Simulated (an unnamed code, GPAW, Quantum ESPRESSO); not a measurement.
# The (100) face of LiPb (slab Li4Pb3): surface electronic structure, part 6 of 9

How far below the vacuum do the levels of the (100) face of LiPb (slab Li4Pb3) lie, and where along the normal do they sit?

unnamed code, Quantum ESPRESSO 7.5 and GPAW 26.7.0; DFT, PBEsol, plane-wave PAW, default files, scalar-relativistic (the session's first sound run).

So far, work function, upper face (eV): step 2 (relaxing the atoms, PBEsol) 2.9; step 3 (layer-resolved bands, DOS and potential, PBEsol) 2.84; step 4 (with spin–orbit coupling, PBEsol spin-orbit) 2.73; step 5 (with LDA) 2.93; step 7 (Quantum ESPRESSO: planar potential) 2.84.

### 9. Quantum ESPRESSO: bands

Level of this step: DFT, PBEsol, plane waves, ultrasoft GBRV pseudopotentials, scalar-relativistic (Quantum ESPRESSO).

The bands are solved at chosen points on the fixed potential, and their plane-wave coefficients give each state's share by layer.

File bands.in:

```
&control
  calculation = 'bands'
  prefix = 'pes'
  outdir = './tmp'
  pseudo_dir = './pp'
  verbosity = 'high'
/
&system
  ibrav = 0
  nat = 7
  ntyp = 2
  ecutwfc = 40.0
  ecutrho = 200.0
  occupations = 'smearing'
  nbnd = 37
  smearing = 'fd'
  degauss = 0.00367
/
&electrons
  conv_thr = 4.2e-08
  mixing_beta = 0.3
  electron_maxstep = 120
  mixing_mode = 'local-TF'
  diago_full_acc = .true.
/
ATOMIC_SPECIES
Li 6.9400 li_pbesol_v1.4.uspp.F.UPF
Pb 207.2000 pb_pbesol_v1.uspp.F.UPF
CELL_PARAMETERS angstrom
 3.541842756 0.000000000 0.000000000
 0.000000000 3.541842756 0.000000000
 0.000000000 0.000000000 23.625528269
ATOMIC_POSITIONS crystal
Li 0.500000000 0.500000000 0.711297987
Pb 1.000000000 1.000000000 0.647563033
Li 0.500000000 0.500000000 0.574957959
Pb 1.000000000 1.000000000 0.500000000
Li 0.500000000 0.500000000 0.425042041
Pb 1.000000000 1.000000000 0.352436967
Li 0.500000000 0.500000000 0.288702013
K_POINTS crystal
48
 0.50000000 0.50000000 0.00000000 1
 0.47500000 0.47500000 0.00000000 1
 0.45000000 0.45000000 0.00000000 1
 0.42500000 0.42500000 0.00000000 1
 0.40000000 0.40000000 0.00000000 1
 0.37500000 0.37500000 0.00000000 1
 ! [... 40 more points ...]
 0.50000000 0.42857143 0.00000000 1
 0.50000000 0.46428571 0.00000000 1
```

Launch:

```sh
> OMP_NUM_THREADS=1 mpirun -n 4 pw.x -nk 4 -in bands.in > bands.out
```

What it wrote:

```text
[banner, memory and clock lines left out]
Program PWSCF v.7.5 starts

          URL

     Atomic positions and unit cell read from directory:
     ./tmp/pes.save/

     Message from routine setup:
     using ibrav=0 with symmetry is DISCOURAGED, use correct ibrav instead

     G-vector sticks info

     bravais-lattice index     =            0
     lattice parameter (alat)  =       6.6931  a.u.
     unit-cell volume          =    2000.0308 (a.u.)^3
     number of atoms/cell      =            7
     number of atomic types    =            2
     number of electrons       =        54.00
     number of Kohn-Sham states=           37
     kinetic-energy cutoff     =      40.0000  Ry
     charge density cutoff     =     200.0000  Ry
     Exchange-correlation= SLA  PW   PSX  PSC
                           (   1   4  10   8   0   0   0)

     celldm(1)=   6.693113  celldm(2)=   0.000000  celldm(3)=   0.000000
     celldm(4)=   0.000000  celldm(5)=   0.000000  celldm(6)=   0.000000

     crystal axes: (cart. coord. in units of alat)
               a(1) = (   1.000000   0.000000   0.000000 )
               a(2) = (   0.000000   1.000000   0.000000 )
               a(3) = (   0.000000   0.000000   6.670406 )

     reciprocal axes: (cart. coord. in units 2 pi/alat)
               b(1) = (  1.000000  0.000000  0.000000 )
               b(2) = (  0.000000  1.000000  0.000000 )
               b(3) = (  0.000000  0.000000  0.149916 )

     PseudoPot. # 1 for Li read from file:
     ./pp/li_pbesol_v1.4.uspp.F.UPF
     Pseudo is Ultrasoft, Zval =  3.0
     Generated by new atomic code, or converted to UPF format
     Using radial grid of  751 points,  5 beta functions with:
                l(1) =   0
                l(2) =   0
                l(3) =   0
                l(4) =   1
                l(5) =   1
     Q(r) pseudized with 10 coefficients,  rinner =    1.150   1.150   1.150

     PseudoPot. # 2 for Pb read from file:
     ./pp/pb_pbesol_v1.uspp.F.UPF
     Pseudo is Ultrasoft + core correction, Zval = 14.0
     Generated by new atomic code, or converted to UPF format
     Using radial grid of  899 points,  6 beta functions with:
                l(1) =   0
                l(2) =   0
                l(3) =   1
                l(4) =   1
                l(5) =   2
                l(6) =   2
     Q(r) pseudized with  6 coefficients,  rinner =    1.000   1.000   1.000
                                                       1.000   1.000

     atomic species   valence    mass     pseudopotential
     Li                3.00     6.94000     Li( 1.00)
     Pb               14.00   207.20000     Pb( 1.00)

     16 Sym. Ops., with inversion, found

                                    s                        frac. trans.

      isym =  1     identity

 cryst.   s( 1) = (     1          0          0      )
                  (     0          1          0      )
                  (     0          0          1      )

 cart.    s( 1) = (  1.0000000  0.0000000  0.0000000 )
                  (  0.0000000  1.0000000  0.0000000 )
                  (  0.0000000  0.0000000  1.0000000 )

      isym =  2     180 deg rotation - cart. axis [0,0,1]

 cryst.   s( 2) = (    -1          0          0      )
                  (     0         -1          0      )
                  (     0          0          1      )

 cart.    s( 2) = ( -1.0000000  0.0000000  0.0000000 )
                  (  0.0000000 -1.0000000  0.0000000 )
                  (  0.0000000  0.0000000  1.0000000 )

      isym =  3     180 deg rotation - cart. axis [0,1,0]

 cryst.   s( 3) = (    -1          0          0      )
                  (     0          1          0      )
                  (     0          0         -1      )

 cart.    s( 3) = ( -1.0000000  0.0000000  0.0000000 )
                  (  0.0000000  1.0000000  0.0000000 )
                  (  0.0000000  0.0000000 -1.0000000 )

      isym =  4     180 deg rotation - cart. axis [1,0,0]

 cryst.   s( 4) = (     1          0          0      )
                  (     0         -1          0      )
                  (     0          0         -1      )

 cart.    s( 4) = (  1.0000000  0.0000000  0.0000000 )
                  (  0.0000000 -1.0000000  0.0000000 )
                  (  0.0000000  0.0000000 -1.0000000 )

      isym =  5     180 deg rotation - cart. axis [1,1,0]

 cryst.   s( 5) = (     0          1          0      )
[...]
cart.    s( 5) = (  0.0000000  1.0000000  0.0000000 )
[...]
isym =  6     180 deg rotation - cart. axis [1,-1,0]

 cryst.   s( 6) = (     0         -1          0      )
[...]
cart.    s( 6) = (  0.0000000 -1.0000000  0.0000000 )
[...]
isym =  7      90 deg rotation - cart. axis [0,0,-1]

 cryst.   s( 7) = (     0         -1          0      )
[...]
cart.    s( 7) = (  0.0000000  1.0000000  0.0000000 )
[...]
isym =  8      90 deg rotation - cart. axis [0,0,1]

 cryst.   s( 8) = (     0          1          0      )
[...]
cart.    s( 8) = (  0.0000000 -1.0000000  0.0000000 )
[...]
isym =  9     inversion

 cryst.   s( 9) = (    -1          0          0      )
[...]
cart.    s( 9) = ( -1.0000000  0.0000000  0.0000000 )
[...]
isym = 10     inv. 180 deg rotation - cart. axis [0,0,1]

 cryst.   s(10) = (     1          0          0      )
[...]
cart.    s(10) = (  1.0000000  0.0000000  0.0000000 )
[...]
isym = 11     inv. 180 deg rotation - cart. axis [0,1,0]

 cryst.   s(11) = (     1          0          0      )
[...]
cart.    s(11) = (  1.0000000  0.0000000  0.0000000 )
[...]
isym = 12     inv. 180 deg rotation - cart. axis [1,0,0]

 cryst.   s(12) = (    -1          0          0      )
[...]
cart.    s(12) = ( -1.0000000  0.0000000  0.0000000 )
[...]
isym = 13     inv. 180 deg rotation - cart. axis [1,1,0]

 cryst.   s(13) = (     0         -1          0      )
[...]
cart.    s(13) = (  0.0000000 -1.0000000  0.0000000 )
[...]
isym = 14     inv. 180 deg rotation - cart. axis [1,-1,0]

 cryst.   s(14) = (     0          1          0      )
[...]
cart.    s(14) = (  0.0000000  1.0000000  0.0000000 )
[...]
isym = 15     inv.  90 deg rotation - cart. axis [0,0,-1]

 cryst.   s(15) = (     0          1          0      )
                  (    -1          0          0      )
                  (     0          0         -1      )

[...]
cryst. coord.
[...]
k(   41) = (   0.5000000   0.2142857   0.0000000), wk =   0.0416667
        k(   42) = (   0.5000000   0.2500000   0.0000000), wk =   0.0416667
        k(   43) = (   0.5000000   0.2857143   0.0000000), wk =   0.0416667
        k(   44) = (   0.5000000   0.3214286   0.0000000), wk =   0.0416667
        k(   45) = (   0.5000000   0.3571429   0.0000000), wk =   0.0416667
        k(   46) = (   0.5000000   0.3928571   0.0000000), wk =   0.0416667
        k(   47) = (   0.5000000   0.4285714   0.0000000), wk =   0.0416667
        k(   48) = (   0.5000000   0.4642857   0.0000000), wk =   0.0416667

     Dense  grid:    95453 G-vectors     FFT dimensions: (  32,  32, 216)

     Smooth grid:    68419 G-vectors     FFT dimensions: (  27,  27, 180)

     Check: negative core charge=   -0.000007

     The potential is recalculated from file :
     ./tmp/pes.save/charge-density

     negative rho (up, down):  4.917E-02 0.000E+00
     Starting wfcs are   47 randomized atomic wfcs

     Band Structure Calculation
     Davidson diagonalization with overlap

     Computing kpt #:     1  of    12 on this pool

     Computing kpt #:     2  of    12 on this pool

     Computing kpt #:     3  of    12 on this pool
     c_bands:  1 eigenvalues not converged

     Computing kpt #:     4  of    12 on this pool

     Computing kpt #:     5  of    12 on this pool
     c_bands:  2 eigenvalues not converged

     Computing kpt #:     6  of    12 on this pool
     c_bands:  2 eigenvalues not converged

     Computing kpt #:     7  of    12 on this pool

     Computing kpt #:     8  of    12 on this pool
     c_bands:  1 eigenvalues not converged

     Computing kpt #:     9  of    12 on this pool
     c_bands:  4 eigenvalues not converged

     Computing kpt #:    10  of    12 on this pool
     c_bands:  1 eigenvalues not converged

     Computing kpt #:    11  of    12 on this pool
     c_bands:  1 eigenvalues not converged

     Computing kpt #:    12  of    12 on this pool

     ethr =  7.78E-11,  avg # of iterations =117.4

     End of band structure calculation

          k = 0.5000 0.5000 0.0000 (  8580 PWs)   bands (ev):

   -44.1027 -44.1027 -43.4760 -43.4754 -14.2932 -14.2614 -14.2614 -14.2387
   -14.2384 -14.1885 -14.1475 -14.1475 -14.1324 -14.1324 -14.0104 -13.9971
   -13.9516 -13.9230 -13.9229  -4.7078  -4.1759  -3.5454  -0.1668  -0.1668
     0.3592   0.3592   1.2903   1.2903   2.5094   4.3193   4.7325   4.7892
     4.9276   5.1749   5.1749   6.2191   6.2191

          k = 0.4750 0.4750 0.0000 (  8606 PWs)   bands (ev):

   -44.1027 -44.1027 -43.4760 -43.4754 -14.2920 -14.2609 -14.2609 -14.2374
   -14.2372 -14.1892 -14.1470 -14.1470 -14.1320 -14.1320 -14.0112 -13.9995
   -13.9524 -13.9254 -13.9254  -4.7452  -4.2136  -3.5805  -0.1483  -0.1329
     0.3778   0.3889   1.3035   1.3092   2.4469   4.2362   4.7732   4.8302
     4.9792   5.1877   5.2342   6.2331   6.2898

          k = 0.4500 0.4500 0.0000 (  8582 PWs)   bands (ev):

   -44.1027 -44.1027 -43.4760 -43.4755 -14.2884 -14.2594 -14.2593 -14.2337
   -14.2335 -14.1912 -14.1456 -14.1455 -14.1307 -14.1306 -14.0134 -14.0067
   -13.9549 -13.9327 -13.9327  -4.8526  -4.3221  -3.6824  -0.0930  -0.0355
     0.4334   0.4743   1.3431   1.3658   2.2777   4.0136   4.8944   4.9444
     5.1477   5.2262   5.3815   6.2753   6.4374

          k = 0.4250 0.4250 0.0000 (  8560 PWs)   bands (ev):

   -44.1028 -44.1028 -43.4761 -43.4755 -14.2825 -14.2569 -14.2568 -14.2277
   -14.2275 -14.1945 -14.1431 -14.1431 -14.1285 -14.1284 -14.0184 -14.0171
   -13.9589 -13.9446 -13.9446  -5.0180  -4.4895  -3.8414  -0.0013   0.1143
     0.5256   0.6060   1.4101   1.4596   2.0397   3.7136   5.0811   5.0922
     5.2905   5.4299   5.5421   6.3088   6.3456

          k = 0.4000 0.4000 0.0000 (  8550 PWs)   bands (ev):

[...]
5.3805   5.7347   5.7945   6.3691   6.4441

          k = 0.3750 0.3750 0.0000 (  8538 PWs)   bands (ev):

[...]
5.6329   6.0656   6.1334   6.5577   6.5704

          k = 0.3500 0.3500 0.0000 (  8538 PWs)   bands (ev):

[...]
5.7246   6.3642   6.4388   6.7213   6.7247

          k = 0.3250 0.3250 0.0000 (  8536 PWs)   bands (ev):

[...]
5.8060   6.4516   6.7519   6.9070   7.1040

          k = 0.3000 0.3000 0.0000 (  8540 PWs)   bands (ev):

[...]
6.0001   6.2391   7.0355   7.1169   7.4075

          k = 0.2750 0.2750 0.0000 (  8528 PWs)   bands (ev):

[...]
5.9858   6.2204   6.8077   7.3543   7.6747

          k = 0.2500 0.2500 0.0000 (  8510 PWs)   bands (ev):

[...]
5.7295   6.4670   6.5236   7.5495   7.6188

          k = 0.2250 0.2250 0.0000 (  8539 PWs)   bands (ev):

[...]
5.4844   6.2558   6.7401   7.3385   7.9097

          k = 0.2000 0.2000 0.0000 (  8549 PWs)   bands (ev):

[...]
5.2574   6.0125   7.0395   7.1202   8.0657

          k = 0.1750 0.1750 0.0000 (  8551 PWs)   bands (ev):

[...]
5.0525   5.7961   6.9160   7.3653   7.8938

          k = 0.1500 0.1500 0.0000 (  8547 PWs)   bands (ev):

[...]
4.8728   5.6077   6.7335   7.7169   7.7325

          k = 0.1250 0.1250 0.0000 (  8557 PWs)   bands (ev):

[...]
4.9871   5.4477   6.5761   7.5911   8.0935

[...]
k = 0.5000 0.2143 0.0000 (  8530 PWs)   bands (ev):

[...]
5.0633   5.9967   6.8623   6.9422   7.3747

          k = 0.5000 0.2500 0.0000 (  8530 PWs)   bands (ev):

[...]
5.1589   5.9797   6.4558   7.0842   7.0919

          k = 0.5000 0.2857 0.0000 (  8542 PWs)   bands (ev):

[...]
5.2491   5.8643   6.0630   6.9053   6.9332

          k = 0.5000 0.3214 0.0000 (  8554 PWs)   bands (ev):

[...]
5.4495   5.6480   5.7090   6.5669   6.9391

          k = 0.5000 0.3571 0.0000 (  8578 PWs)   bands (ev):

[...]
5.3950   5.4323   5.6393   6.3105   6.5510

          k = 0.5000 0.3929 0.0000 (  8582 PWs)   bands (ev):

[...]
5.1742   5.2676   5.6710   6.1921   6.3563

          k = 0.5000 0.4286 0.0000 (  8578 PWs)   bands (ev):

   -44.1027 -44.1027 -43.4760 -43.4755 -14.2883 -14.2619 -14.2568 -14.2337
   -14.2334 -14.1913 -14.1479 -14.1431 -14.1329 -14.1284 -14.0138 -14.0069
   -13.9557 -13.9326 -13.9319  -4.8514  -4.3207  -3.6807  -0.2499   0.1242
     0.2599   0.6506   1.1420   1.5693   2.2775   4.0356   4.8939   4.9507
     5.1049   5.1481   5.4634   6.1818   6.4791

          k = 0.5000 0.4643 0.0000 (  8608 PWs)   bands (ev):

   -44.1027 -44.1027 -43.4760 -43.4754 -14.2919 -14.2615 -14.2603 -14.2374
   -14.2372 -14.1892 -14.1476 -14.1464 -14.1325 -14.1314 -14.0112 -13.9996
   -13.9525 -13.9255 -13.9254  -4.7456  -4.2141  -3.5809  -0.1882  -0.0920
     0.3335   0.4341   1.2513   1.3621   2.4460   4.2376   4.7737   4.8312
     4.9759   5.1676   5.2557   6.2062   6.3214

     XML data file, pseudopotentials, collected wavefunctions

```

A(k,E), total over k along the path and E. Zero: Fermi level.

Values in eV⁻¹, 12 rows by 16 columns, each cell a mean:
```
4.9 3.2 0.8 1.0 1.4 3.5 4.5 4.1 2.2 1.2 1.7 1.1 2.6 3.4 3.8 4.8
1.3 0.3 0.9 0.6 2.6 4.0 1.8 2.3 1.3 1.1 0.9 2.2 2.1 0.8 0.3 1.3
0.1 0.9 0.2 2.3 3.4 1.6 1.1 1.8 1.2 0.8 0.7 0.1 0.1 1.3 1.0 0.1
1.1 0.5 2.6 3.2 2.5 1.0 0.8 1.0 2.4 0.5 0.1 0.2 0.9 1.9 1.4 1.1
2.0 3.0 3.6 2.9 0.4 0.1 0.3 0.2 0.8 1.5 1.0 0.9 0.3 0.6 2.1 2.1
2.2 3.4 2.5 0.6 0.8 1.0 1.0 1.0 1.0 2.0 0.7 1.0 1.1 1.3 2.0 2.2
2.1 0.9 0.1 0.5 1.0 0.4 0.1 0.2 0.8 1.9 2.3 1.2 1.3 1.7 1.8 2.0
0.1 0.0 0.0 0.0 0.1 0.7 1.0 0.9 0.2 0.1 1.4 2.1 1.8 0.9 0.1 0.1
0.0 0.0 0.0 0.0 0.0 0.0 0.0 0.0 0.0 0.0 0.0 0.1 0.1 0.0 0.0 0.0
0.2 0.0 0.0 0.0 0.0 0.0 0.0 0.0 0.0 0.0 0.0 0.0 0.0 0.0 0.0 0.2
2.0 1.0 0.1 0.0 0.0 0.0 0.0 0.0 0.0 0.0 0.0 0.0 0.0 0.2 1.1 2.0
1.2 1.8 1.2 0.1 0.0 0.0 0.0 0.0 0.0 0.0 0.4 1.0 1.1 1.5 1.6 1.2
```
Columns: k along the path (Å⁻¹) from 0 to 3.03; rows upwards: E (eV) from -7.7 to 3.07.

Peaks of A(k,E) at the labelled points: for each region the eleven nearest the zero at most, each over 6 % of that point's highest, and the highest may be left out; weight and spread sum the levels within three half widths or 0.3 eV, so near peaks share levels. Peaks of the spectral function, the first 40 of 83 rows:

| point | weight on | E (eV) | A (1/eV) | weight near the peak | rms spread of levels (eV) |
| --- | --- | --- | --- | --- | --- |
| M | total | -7.16 | 6.41 | 1 | 0 |
| M | total | -6.64 | 6.291 | 1 | 0 |
| M | total | -6 | 6.423 | 1 | 0 |
| M | total | -2.62 | 12.84 | 2 | 0 |
| M | total | -2.1 | 12.83 | 2 | 0 |
| M | total | -1.16 | 12.66 | 2 | 0 |
| M | total | 0.06 | 6.324 | 1 | 0 |
| M | total | 1.86 | 6.599 | 1 | 0 |
| M | total | 2.32 | 10.49 | 3 | 0.082 |
| M | total | 2.46 | 7.85 | 5 | 0.187 |
| M | total | 2.72 | 13.22 | 3 | 0.117 |
| M | top | -7.16 | 1.215 | 0.187 | 0 |
| M | top | -6.64 | 2.711 | 0.434 | 0 |
| M | top | -6 | 1.701 | 0.264 | 0 |
| M | top | -2.62 | 2.729 | 0.421 | 0 |
| M | top | -2.1 | 5.265 | 0.826 | 0 |
| M | top | -1.16 | 3.018 | 0.476 | 0 |
| M | top | 0.06 | 1.139 | 0.179 | 0 |
| M | top | 1.86 | 2.188 | 0.333 | 0 |
| M | top | 2.32 | 3.66 | 0.845 | 0.067 |
| M | top | 2.46 | 1.536 | 1.332 | 0.19 |
| M | top | 2.72 | 3.223 | 0.639 | 0.105 |
| M | middle | -7.16 | 3.828 | 0.602 | 0 |
| M | middle | -6.64 | 0.611 | 0.09 | 0 |
| M | middle | -6 | 2.916 | 0.456 | 0 |
| M | middle | -2.62 | 6.985 | 1.095 | 0 |
| M | middle | -2.1 | 1.773 | 0.266 | 0 |
| M | middle | -1.16 | 6.525 | 1.033 | 0 |
| M | middle | 0.06 | 3.857 | 0.612 | 0 |
| M | middle | 1.86 | 1.789 | 0.266 | 0 |
| M | middle | 2.28 | 3.354 | 1.202 | 0.092 |
| M | middle | 2.48 | 4.707 | 2.172 | 0.177 |
| M | middle | 2.72 | 6.404 | 1.648 | 0.122 |
| Γ | total | -3.44 | 6.371 | 1 | 0 |
| Γ | total | -2.08 | 6.175 | 1 | 0 |
| Γ | total | -0.44 | 6.393 | 1 | 0 |
| Γ | total | 0.98 | 6.426 | 1 | 0 |
| Γ | total | 1.88 | 6.54 | 1 | 0 |
| Γ | total | 2.38 | 12.77 | 3 | 0.112 |
| Γ | total | 2.62 | 7.201 | 3 | 0.112 |

Levels are drawn here with a half width of 0.05 eV, so heights of A(k,E) don't compare between steps with other widths.

(Part 6 of 9 ends here.)

[Logs are printed without paths, hosts, clocks, repeated set-up lines and the standing remarks that a program may print on its own settings, such as how far it seeks lower states.]

[Hosts, paths, dates, database ids (printed as entryN), source tags and the programs' standing remarks are cut or masked in the printed files.]

[Maps of the electrostatic potential energy from the unnamed code leave out the sawtooth potential of an applied field or a dipole correction, so their vacuum need not be flat; work functions include it.]
